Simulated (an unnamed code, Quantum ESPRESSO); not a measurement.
## NaHO (R3m): zone-centre phonons

Which modes does NaHO (R3m) have at the zone centre?

Method: DFT LDA, scalar-relativistic, plane waves, GBRV ultrasoft pseudopotentials, in Quantum ESPRESSO 7.5.

Most raw output is cut from this account.

### Step 1. The structure

The structure is trigonal, space group R3m (No. 160). Conventional cell: a = 3.811 Å, b = 3.811 Å, c = 7.622 Å, α = 90.00°, β = 90.00°, γ = 120.00°. Na has 3 H at 2.26 Å and 6 O at 2.44 to 2.65 Å nearest. Nearest to H lie 1 O at 0.97 Å and 3 Na at 2.26 Å. O has 1 H at 0.97 Å and 6 Na at 2.44 to 2.65 Å nearest. Farther neighbours and most contacts between anions are not listed.

### Step 2. A first look

A cheap run with smearing and empty bands tells whether the crystal has a gap, which decides between fixed occupations and smearing later on.

The input, probe.in:

```
&control
   calculation = 'scf'
   prefix = 'x'
   outdir = './tmp'
   pseudo_dir = './pseudo'
   tprnfor = .true.
   tstress = .true.
   verbosity = 'high'
/
&system
   ibrav = 0
   nat = 3
   ntyp = 3
   ecutwfc = 45.0
   ecutrho = 270.0
   occupations = 'smearing'
   smearing = 'gaussian'
   degauss = 0.01
/
&electrons
   conv_thr = 1.0d-07
   mixing_beta = 0.7
   electron_maxstep = 100
/
ATOMIC_SPECIES
 Na     22.9898  Na.upf
 H       1.0080  H.upf
 O      15.9990  O.upf
CELL_PARAMETERS angstrom
     1.905653380    1.100229490    2.540512330
    -1.905653380    1.100229490    2.540512330
     0.000000000   -2.200458990    2.540512330
ATOMIC_POSITIONS crystal
 Na     0.014030000   0.014030000   0.014030000
 H      0.613306000   0.613306000   0.613306000
 O      0.485869000   0.485869000   0.485869000
K_POINTS automatic
 6 6 6 0 0 0
```

Run with:

```bash
> OMP_NUM_THREADS=1 mpirun -n 4 pw.x -nk 4 -in probe.in > probe.out
```

Numbers from this step:

```
volume per atom   : 10.65 Å³
pressure          : -3.716 GPa
gap on the k-mesh : 3.077 eV
```

A gap of 3.1 eV opens on this mesh, so the crystal is taken as an insulator; the start stands at -3.7 GPa.

### Step 3. Relaxing the cell and atoms

Frequencies change by per cents with a per cent of volume, so the structure is first brought to rest at this level of theory.

relax.in, as its differences from probe.in of step 2:

```diff
@@ -1,3 +1,3 @@
 &control
-   calculation = 'scf'
+   calculation = 'vc-relax'
    prefix = 'x'
@@ -7,3 +7,5 @@
    tstress = .true.
-   verbosity = 'high'
+   forc_conv_thr = 2.0d-05
+   etot_conv_thr = 1.0d-07
+   nstep = 40
 /
@@ -15,10 +17,14 @@
    ecutrho = 270.0
-   occupations = 'smearing'
-   smearing = 'gaussian'
-   degauss = 0.01
+   occupations = 'fixed'
+   nbnd = 10
 /
 &electrons
-   conv_thr = 1.0d-07
+   conv_thr = 1.0d-11
    mixing_beta = 0.7
    electron_maxstep = 100
+/
+&ions
+/
+&cell
+   press_conv_thr = 0.1
 /
```

Run with:

```bash
> OMP_NUM_THREADS=1 mpirun -n 4 pw.x -nk 4 -in relax.in > relax.out
```

Step by step:

| step | energy less that of the first step (eV) | largest force (eV/Å) | pressure (GPa) | volume (Å³) |
| --- | --- | --- | --- | --- |
| 1 | 0.0000 | 0.8595 | -3.75 | 31.96 |
| 2 | -0.0186 | 0.7661 | -5.63 | 31.35 |
| 3 | -0.0544 | 0.4020 | -3.67 | 30.02 |
| 4 | -0.0760 | 0.0430 | -0.09 | 28.07 |
| 5 | -0.0765 | 0.0707 | 0.03 | 28.04 |
| 6 | -0.0771 | 0.0937 | 0.08 | 28.01 |
| 7 | -0.0778 | 0.1043 | 0.10 | 27.98 |
| 8 | -0.0787 | 0.1016 | 0.12 | 27.92 |
| 9 | -0.0796 | 0.0799 | 0.10 | 27.84 |
| 10 | -0.0800 | 0.0387 | 0.04 | 27.76 |
| 11 | -0.0800 | 0.0232 | 0.01 | 27.76 |
| 12 | -0.0800 | 0.0222 | -0.03 | 27.76 |
| 13 | -0.0801 | 0.0375 | -0.06 | 27.75 |
| 14 | -0.0801 | 0.0534 | -0.09 | 27.74 |
| 15 | -0.0802 | 0.0660 | -0.12 | 27.73 |
| 16 | -0.0803 | 0.0695 | -0.12 | 27.70 |
| 17 | -0.0803 | 0.0519 | -0.10 | 27.68 |
| 18 | -0.0803 | 0.0287 | -0.05 | 27.68 |
| 19 | -0.0803 | 0.0028 | 0.00 | 27.68 |
| 20 | -0.0803 | 0.0002 | 0.00 | 27.68 |
| 21 | -0.0762 | 0.0014 | 0.07 | 27.68 |

| conventional cell, symmetrised | before | after | change |
| --- | --- | --- | --- |
| a (Å) | 3.811 | 3.661 | -4.0 % |
| b (Å) | 3.811 | 3.661 | -4.0 % |
| c (Å) | 7.622 | 7.155 | -6.1 % |
| volume (Å³/atom) | 10.65 | 9.23 | -13.4 % |

The atoms that moved most (Å, as changes of fractional coordinates times the final cell):

| atom | dx | dy | dz | length |
| --- | --- | --- | --- | --- |
| H2 | 0.000 | 0.000 | 0.049 | 0.049 |
| O3 | 0.000 | 0.000 | -0.025 | 0.025 |
| Na1 | 0.000 | 0.000 | -0.024 | 0.024 |

Final coordinates:

```xyz
3
Lattice="1.8303 1.0567 2.3850 -1.8303 1.0567 2.3850 0.0000 -2.1135 2.3850" Properties=species:S:1:pos:R:3 pbc="T T T"
Na    0.0000    0.0000    0.0762
H     0.0000    0.0000    4.4370
O     0.0000    0.0000    3.4518
```

The last row of the table of steps is pw.x's closing run on a basis chosen anew for the final cell, so its energy can jump.

Numbers from this step:

* volume per atom: 9.226 Å³
* pressure: 0.06967 GPa
* gap on the k-mesh: 3.548 eV

The volume changes by -13.4 % from the cell with which this run began.

### Step 4. Self-consistent run for the response

The response is built on this ground state, so it is converged far tighter than an energy would need. With a gap, occupations are fixed, which also allows the response to an electric field.

The input, scf.in:

```
&control
   calculation = 'scf'
   prefix = 'x'
   outdir = './tmp'
   pseudo_dir = './pseudo'
   tprnfor = .true.
   tstress = .true.
/
&system
   ibrav = 0
   nat = 3
   ntyp = 3
   ecutwfc = 45.0
   ecutrho = 270.0
   occupations = 'fixed'
   nbnd = 10
/
&electrons
   conv_thr = 1.0d-12
   mixing_beta = 0.7
   electron_maxstep = 100
/
ATOMIC_SPECIES
 Na     22.9898  Na.upf
 H       1.0080  H.upf
 O      15.9990  O.upf
CELL_PARAMETERS angstrom
     1.830321928    1.056736856    2.384989848
    -1.830321928    1.056736856    2.384989848
     0.000000000   -2.113473718    2.384989845
ATOMIC_POSITIONS crystal
 Na     0.010643738   0.010643738   0.010643738
 H      0.620134186   0.620134186   0.620134186
 O      0.482427076   0.482427076   0.482427076
K_POINTS automatic
 6 6 6 0 0 0
```

Run with:

```bash
> OMP_NUM_THREADS=1 mpirun -n 4 pw.x -nk 4 -in scf.in > scf.out
```

The cell stands at 0.070 GPa, close enough for phonons.

### Step 5. Zone-centre response

At q = 0 one unit cell holds all displacements; symmetry groups them into irreducible representations that are solved one by one. The response to a field gives ε∞ and the Born charges, which polar modes need.

The input, ph.in:

```
phonons
&inputph
   prefix = 'x'
   outdir = './tmp'
   fildyn = 'g.dyn'
   tr2_ph = 1.0d-18
   epsil = .true.
/
0.000000000 0.000000000 0.000000000
```

Run with:

```bash
> OMP_NUM_THREADS=1 mpirun -n 4 ph.x -nk 4 -in ph.in > ph.out
```

Read from the output:

| Property | Result |
| --- | --- |
| miss of the charge sum rule | 0.004340 e |
| largest acoustic frequency at the zone centre before the sum rule | -14.27 cm⁻¹ |
| highest optical zone-centre mode (no LO-TO term) | 3706 cm⁻¹ |
| lowest optical zone-centre mode | 170.3 cm⁻¹ |
| mean high-frequency dielectric constant | 2.565 |
| largest Born charge in size (third of the trace) | 1.335 e |

Born charge (rows field, columns displacement), before the sum rule (e), principal values of the symmetric part by kind of site:

| atom | atoms with these values | low | middle | high | mean |
| --- | --- | --- | --- | --- | --- |
| Na1 | 1 | 1.00 | 1.00 | 1.00 | 1.00 |
| H2 | 1 | 0.22 | 0.40 | 0.40 | 0.34 |
| O3 | 1 | -1.39 | -1.39 | -1.22 | -1.34 |

In full for O3:

```
-1.39  0.00  0.00
 0.00 -1.39  0.00
 0.00  0.00 -1.22
```

High-frequency dielectric tensor:

```
2.60 0.00 0.00
0.00 2.60 0.00
0.00 0.00 2.49
```

The acoustic modes at Γ come out as far as 14.3 cm⁻¹ from zero, where they should vanish, a sizeable error of basis and grid; the Born charges miss their sum rule by 0.0043 e, which is good.

### Step 6. Modes with the sum rule

A rigid shift of the crystal must cost nothing, but grids and finite bases break this; the acoustic sum rule is imposed before the matrix is diagonalised again. With Born charges the intensities follow, and the static dielectric tensor.

The input, dynmat.in:

```
&input
   fildyn = 'g.dyn'
   asr = 'simple'
   fileig = 'dynmat.eig'
   lperm = .true.
/
```

Run with:

```bash
> dynmat.x -in dynmat.in > dynmat.out
```

Numbers from this step:

| Property | Result |
| --- | --- |
| lowest optical zone-centre mode | 170.5 cm⁻¹ |
| mean static dielectric constant | 8.827 |

Unit eigenvectors of the mass-weighted matrix after the sum rule; no LO-TO term. Modes at Γ, with each element's share of the kinetic energy:

| mode | frequency (cm⁻¹) | symmetry | Na % | H % | O % |
| --- | --- | --- | --- | --- | --- |
| 1 | 0.0 | acoustic | 57 | 3 | 40 |
| 2 | 0.0 | acoustic | 57 | 3 | 40 |
| 3 | 0.0 | acoustic | 57 | 3 | 40 |
| 4 | 170.5 | A1 | 43 | 3 | 54 |
| 5 | 242.2 | E | 39 | 1 | 60 |
| 6 | 242.2 | E | 39 | 1 | 60 |
| 7 | 757.9 | E | 3 | 96 | 0 |
| 8 | 757.9 | E | 3 | 96 | 0 |
| 9 | 3705.6 | A1 | 0 | 94 | 6 |

Displacements in mode 4 (170.5 cm⁻¹), the largest set to 1:
```
Na1  0.00  0.00 -0.74
H2   0.00  0.00  1.00
O3   0.00  0.00  1.00
```

Displacements in mode 6 (242.2 cm⁻¹), the largest set to 1:
```
Na1  0.00 -0.67  0.00
H2   0.00 -0.52  0.00
O3   0.00  1.00  0.00
```

Degenerate modes summed, no LO-TO term. Lines of the infrared spectrum (strongest = 100):

| position (cm⁻¹) | lines merged | label | IR intensity, relative |
| --- | --- | --- | --- |
| 171 | 1 | A1 | 26 |
| 242 | 2 | E | 100 |
| 758 | 2 | E | 65 |
| 3706 | 1 | A1 | 21 |

Static dielectric tensor (ions relaxed, fixed cell):

```
8.85 0.00 0.00
0.00 8.85 0.00
0.00 0.00 8.77
```

The rule also moves an optical mode by 0.5 cm⁻¹.

### Step 7. Sum rules set otherwise: a sum rule for molecules or wires on a crystal

This rule also removes rotations, which suits wires and not a crystal; it is tried to see the harm.

The input, dynmat.in:

```
&input
   fildyn = 'g.dyn'
   asr = 'one-dim'
   fileig = 'dynmat.eig'
   lperm = .true.
/
```

Run with:

```bash
> dynmat.x -in dynmat.in > dynmat.out
```

The program raised no error, yet the settings are not those of a careful run.

The fault: a sum rule for molecules or wires on a crystal; here no optical mode moves by more than 0.8 cm⁻¹.

Zone-centre frequencies as printed; negative means imaginary. Modes:

| mode | frequency (cm⁻¹) |
| --- | --- |
| 1 | 0 |
| 2 | 0 |
| 3 | 0 |
| 4 | 170.6 |
| 5 | 241.7 |
| 6 | 241.7 |
| 7 | 757.2 |
| 8 | 757.2 |
| 9 | 3706 |

### Step 8. Sum rules set otherwise (asr no)

Without the rule the raw error of the acoustic modes shows.

The input, dynmat.in:

```
&input
   fildyn = 'g.dyn'
   asr = 'no'
   fileig = 'dynmat.eig'
   lperm = .true.
/
```

Run with:

```bash
> dynmat.x -in dynmat.in > dynmat.out
```

Read from the output:

```
lowest optical zone-centre mode : 170.3 cm⁻¹
mean static dielectric constant : 8.849
```

Zone-centre frequencies as printed; negative means imaginary. Modes:

| mode | frequency (cm⁻¹) |
| --- | --- |
| 1 | -14.27 |
| 2 | -14.27 |
| 3 | -6.41 |
| 4 | 170.3 |
| 5 | 241.7 |
| 6 | 241.7 |
| 7 | 757.6 |
| 8 | 757.6 |
| 9 | 3706 |

Against the first rule no mode moves by more than 14.3 cm⁻¹.

### Step 9. The LO-TO splitting (1 0 0)

A longitudinal polar mode sets up a macroscopic field that stiffens it; the term hangs on the direction from which q goes to zero.

The input, dynmat.in:

```
&input
   fildyn = 'g.dyn'
   asr = 'simple'
   fileig = 'dynmat.eig'
   q(1) = 1.0
   q(2) = 0.0
   q(3) = 0.0
/
```

Run with:

```bash
> dynmat.x -in dynmat.in > dynmat.out
```

Numbers from this step:

```yaml
highest_mode_moved_by_the_lo_to_term: 826.5 cm⁻¹
```

Zone-centre frequencies as printed; negative means imaginary. Modes:

| mode | frequency (cm⁻¹) |
| --- | --- |
| 1 | 0 |
| 2 | 0 |
| 3 | 0 |
| 4 | 170.5 |
| 5 | 242.2 |
| 6 | 409.8 |
| 7 | 757.9 |
| 8 | 826.5 |
| 9 | 3706 |

The field moves 2 modes; the highest of them now lies at 826 cm⁻¹, where the highest that moved away lay at 758.

### Step 10. Modes along a direction of q (0 0 1)

The input, dynmat.in:

```
&input
   fildyn = 'g.dyn'
   asr = 'simple'
   fileig = 'dynmat.eig'
   q(1) = 0.0
   q(2) = 0.0
   q(3) = 1.0
/
```

Run with:

```bash
> dynmat.x -in dynmat.in > dynmat.out
```

Read from the output:

* highest mode moved by the LO-TO term: 3714 cm⁻¹

Zone-centre frequencies as printed; negative means imaginary. Modes:

| mode | frequency (cm⁻¹) |
| --- | --- |
| 1 | 0 |
| 2 | 0 |
| 3 | 0 |
| 4 | 242.2 |
| 5 | 242.2 |
| 6 | 319.2 |
| 7 | 757.9 |
| 8 | 757.9 |
| 9 | 3714 |

The field moves 2 modes; the highest of them now lies at 3714 cm⁻¹, where the highest that moved away lay at 3706.

### Step 11. Modes along a direction of q (1 1 1)

The input, dynmat.in:

```
&input
   fildyn = 'g.dyn'
   asr = 'simple'
   fileig = 'dynmat.eig'
   q(1) = 1.0
   q(2) = 1.0
   q(3) = 1.0
/
```

Run with:

```bash
> dynmat.x -in dynmat.in > dynmat.out
```

This step gave:

```
highest mode moved by the LO-TO term : 3708 cm⁻¹
```

Zone-centre frequencies as printed; negative means imaginary. Modes:

| mode | frequency (cm⁻¹) |
| --- | --- |
| 1 | 0 |
| 2 | 0 |
| 3 | 0 |
| 4 | 184.6 |
| 5 | 242.2 |
| 6 | 391.2 |
| 7 | 757.9 |
| 8 | 803.7 |
| 9 | 3708 |

The field moves 4 modes; the highest of them now lies at 3708 cm⁻¹, where the highest that moved away lay at 3706.

### Step 12. A second program

The same cell goes through another code, with its own cutoff. The potentials differ. Its k mesh is centred on Γ.

This step: DFT LDA, scalar-relativistic, plane waves, PseudoDojo norm-conserving pseudopotentials (unnamed code).

The input, input.yaml:

```yaml
crystal:
  lattice:
    - [1.8303219282, 1.0567368561, 2.3849898478]
    - [-1.8303219282, 1.0567368561, 2.3849898478]
    - [0.0, -2.1134737178, 2.3849898454]
  atoms:
    - { symbol: Na, position: [0.0106437383, 0.0106437383, 0.0106437383] }
    - { symbol: H, position: [0.6201341858, 0.6201341858, 0.6201341858] }
    - { symbol: O, position: [0.4824270759, 0.4824270759, 0.4824270759] }
kpoints:
  mp_grid: { grid: [6, 6, 6] }
hamiltonian:
  xc: lda
  pseudopotentials: { kind: nc, accuracy: standard }
scf:
  occupations: { method: fixed }
output:
  eigenvalues: true
phonons:
  method: dfpt
  dielectric: true
  rigid_motions: translations
```

Run with:

```bash
> dft run input.yaml --threads 4 --pin off --max-ram 8192MiB --backend cpu --events-out ev --progress --plain --runs-dir out
```

The job ended after 20 s (4 threads; peak memory 0.6 GiB; 76 s of CPU time).

Numbers from this step:

```
gap on the k-mesh                                : 3.550 eV
sum-rule residual before enforcement             : 2.06e-4 eV/Å²
miss of the charge sum rule                      : 0.002469 e
estimated error of the dielectric tensor         : 0.005499
estimated error of the Born charges              : 0.01063 e
highest optical zone-centre mode (no LO-TO term) : 3455 cm⁻¹
lowest optical zone-centre mode                  : 165.2 cm⁻¹
largest Born charge in size (third of the trace) : 1.337 e
mean static dielectric constant                  : 8.138
highest mode moved by the LO-TO term             : 3463 cm⁻¹
```

Transverse modes. Infrared lines, with heights relative to the strongest:

| position (cm⁻¹) | label | IR intensity ((D/Å)²/amu), degenerate modes summed, relative |
| --- | --- | --- |
| 165 | A1 | 30 |
| 255 | E | 100 |
| 859 | E | 90 |
| 3455 | A1 | 23 |

### Step 13. The two compared: QE GBRV and the unnamed code, PseudoDojo

Worked out from the results:

```yaml
root_mean_square_difference: 118.1 cm⁻¹
largest_difference: 250.8 cm⁻¹
```

Frequencies side by side, by row:

| q (reciprocal lattice) | mode | QE GBRV (cm⁻¹) | unnamed code, PseudoDojo (cm⁻¹) |
| --- | --- | --- | --- |
| 0 0 0 | 1 | 0 | 0 |
| 0 0 0 | 2 | 0 | 0 |
| 0 0 0 | 3 | 0 | 0 |
| 0 0 0 | 4 | 170.5 | 165.2 |
| 0 0 0 | 5 | 242.2 | 255.2 |
| 0 0 0 | 6 | 242.2 | 255.2 |
| 0 0 0 | 7 | 757.9 | 858.9 |
| 0 0 0 | 8 | 757.9 | 858.9 |
| 0 0 0 | 9 | 3706 | 3455 |

The two runs side by side. Further quantities:

| quantity | QE GBRV | unnamed code, PseudoDojo |
| --- | --- | --- |
| mean ε∞ | 2.565 | 2.565 |
| largest Born charge in size (e; the first before, the second after the charge sum rule) | 1.335 | 1.337 |

At the zone centre the largest difference (acoustic modes at Γ apart) is 7 % of the highest mode.

### Step 14. Outcome

```yaml
space_group_after_relaxation: R3m
volume_per_atom: 9.23 Å³
gap_on_the_k_mesh: 3.55 eV
highest_optical_zone_centre_mode_no_lo_to_term: 3706 cm⁻¹
lowest_optical_zone_centre_mode: 170.5 cm⁻¹
highest_mode_moved_by_the_lo_to_term: 3714 cm⁻¹
mean_high_frequency_dielectric_constant: 2.56
largest_born_charge_in_size_third_of_the_trace: 1.34 e
mean_static_dielectric_constant: 8.83
imaginary_optical_modes_at_the_zone_centre_no_q_mesh_in_this_session: none
largest_difference_from_dft_pseudodojo: 250.8 cm⁻¹
```

**Reading.** At the LDA level the optical modes of NaHO (R3m) at the zone centre (no LO-TO term) run from 171 to 3706 cm⁻¹. Along the directions run, the highest mode that the macroscopic field moves lies at 3714 cm⁻¹. Lattice motion raises the mean dielectric constant from 2.565 to 8.827. Of the 6 optical modes, 6 are both infrared and Raman active. QE GBRV and the unnamed code, PseudoDojo differ by 118.1 cm⁻¹ in the root mean square and by 250.8 cm⁻¹ at most, 6.8 % of the highest mode compared (acoustic modes at Γ left out); the two use different potentials, and the cell was not relaxed for the second set. These are harmonic frequencies at zero temperature: anharmonic shifts and linewidths and thermal expansion are left out. The LDA runs differ in the fit of the correlation energy, Perdew-Zunger in some and Perdew-Wang in others. The structure comes from a database and need not be the phase that is stable at ambient conditions.

[Host names and launcher messages were left out of these logs when they were recorded.]

[Logs are printed without paths, hosts, clocks, repeated set-up lines and the standing remarks that a program may print on its own settings, such as how far it seeks lower states.]

[Hosts, paths, dates, database ids (printed as entryN), source tags and the programs' standing remarks are cut or masked in the printed files.]
